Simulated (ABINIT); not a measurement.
An input for ABINIT 10.8.3.22 (patched build) (Li2HN (R3m)):

```
acell 3*1.0 Angstrom
rprim 
  1.801550854310 1.040125870694 3.032341226900
  -1.801550854310 1.040125870694 3.032341226900
  0.000000000000 -2.080251741389 3.032341226900
ntypat 3
znucl 3 1 7
natom 4
typat 1 1 2 3
xred 
  0.282210000000 0.282210000000 0.282210000000
  0.747246000000 0.747246000000 0.747246000000
  0.088517000000 0.088517000000 0.088517000000
  0.975026000000 0.975026000000 0.975026000000
pp_dirpath "pseudos"
pseudos "Li.upf, H.upf, N.upf"
ecut 36
iscf -2
irdden 1
kptopt 0
nkpt 59
kpt 
  0.00000000 0.00000000 0.00000000
  -0.06250000 -0.06250000 -0.06250000
  -0.12500000 -0.12500000 -0.12500000
  -0.18750000 -0.18750000 -0.18750000
  -0.25000000 -0.25000000 -0.25000000
  -0.31250000 -0.31250000 -0.31250000
  -0.37500000 -0.37500000 -0.37500000
  -0.43750000 -0.43750000 -0.43750000
  -0.50000000 -0.50000000 -0.50000000
  -0.50000000 -0.46813804 -0.53186197
  -0.50000000 -0.43627607 -0.56372393
  -0.50000000 -0.40441410 -0.59558590
  -0.50000000 -0.37255214 -0.62744786
  -0.50000000 -0.34069017 -0.65930983
  -0.50000000 -0.30882821 -0.69117179
  -0.50000000 -0.27696624 -0.72303376
  -0.50000000 -0.24510428 -0.75489572
  -0.24510428 0.24510428 -0.50000000
  -0.21446624 0.21446624 -0.50000000
  -0.18382821 0.18382821 -0.50000000
  -0.15319018 0.15319018 -0.50000000
  -0.12255214 0.12255214 -0.50000000
  -0.09191410 0.09191410 -0.50000000
  -0.06127607 0.06127607 -0.50000000
  -0.03063804 0.03063804 -0.50000000
  0.00000000 0.00000000 -0.50000000
  0.00000000 0.00000000 -0.43750000
  0.00000000 0.00000000 -0.37500000
  0.00000000 0.00000000 -0.31250000
  0.00000000 0.00000000 -0.25000000
  0.00000000 0.00000000 -0.18750000
  0.00000000 0.00000000 -0.12500000
  0.00000000 0.00000000 -0.06250000
  0.00000000 0.00000000 0.00000000
  0.00000000 0.04656902 -0.04656902
  0.00000000 0.09313803 -0.09313803
  0.00000000 0.13970705 -0.13970705
  0.00000000 0.18627607 -0.18627607
  0.00000000 0.23284509 -0.23284509
  0.00000000 0.27941410 -0.27941410
  0.00000000 0.32598312 -0.32598312
  0.00000000 0.37255214 -0.37255214
  -0.37255214 0.00000000 -0.62744786
  -0.38848312 0.00000000 -0.61151688
  -0.40441410 0.00000000 -0.59558589
  -0.42034509 0.00000000 -0.57965491
  -0.43627607 0.00000000 -0.56372393
  -0.45220705 0.00000000 -0.54779295
  -0.46813804 0.00000000 -0.53186197
  -0.48406902 0.00000000 -0.51593098
  -0.50000000 0.00000000 -0.50000000
  -0.43750000 0.00000000 -0.43750000
  -0.37500000 0.00000000 -0.37500000
  -0.31250000 0.00000000 -0.31250000
  -0.25000000 0.00000000 -0.25000000
  -0.18750000 0.00000000 -0.18750000
  -0.12500000 0.00000000 -0.12500000
  -0.06250000 0.00000000 -0.06250000
  0.00000000 0.00000000 0.00000000
istwfk *1
nband 13
nbdbuf 2
tolwfr 1e-08
nstep 40
prtwf 0
prtvol 0
indata_prefix "in"
outdata_prefix "out"
tmpdata_prefix "tmp"
```

```sh
abinit run.abi > log
```

Q: Estimate wall time and host memory on 1 MPI rank of Intel Xeon Platinum 8375C at 2.90GHz (Ice Lake), shared host.

It took 19 s; on shared hardware allow 9.4 s to 38 s. Peak host memory was 0.09 GiB.

[Paths, hosts, dates, memory and timing lines, banners, echoed tables and standing remarks are left out of the program output.]

[Logs are printed without paths, hosts, clocks, repeated set-up lines and the standing remarks that a program may print on its own settings, such as how far it seeks lower states.]

[Runs of the session that timed out or met a known fault of the program may be left out.]

[Hosts, paths, dates, database ids (printed as entryN), source tags and the programs' standing remarks are cut or masked in the printed files.]

[G0W0 gaps are taken among the corrected bands and points alone; a level outside them can change the order at an edge.]

[Where the unnamed code stands beside ABINIT at settings called matched, ABINIT's density can come from a denser mesh and the files from another edition; pairs whose starting gaps differed by over 0.03 eV were left out, so agreement reads better than it is.]
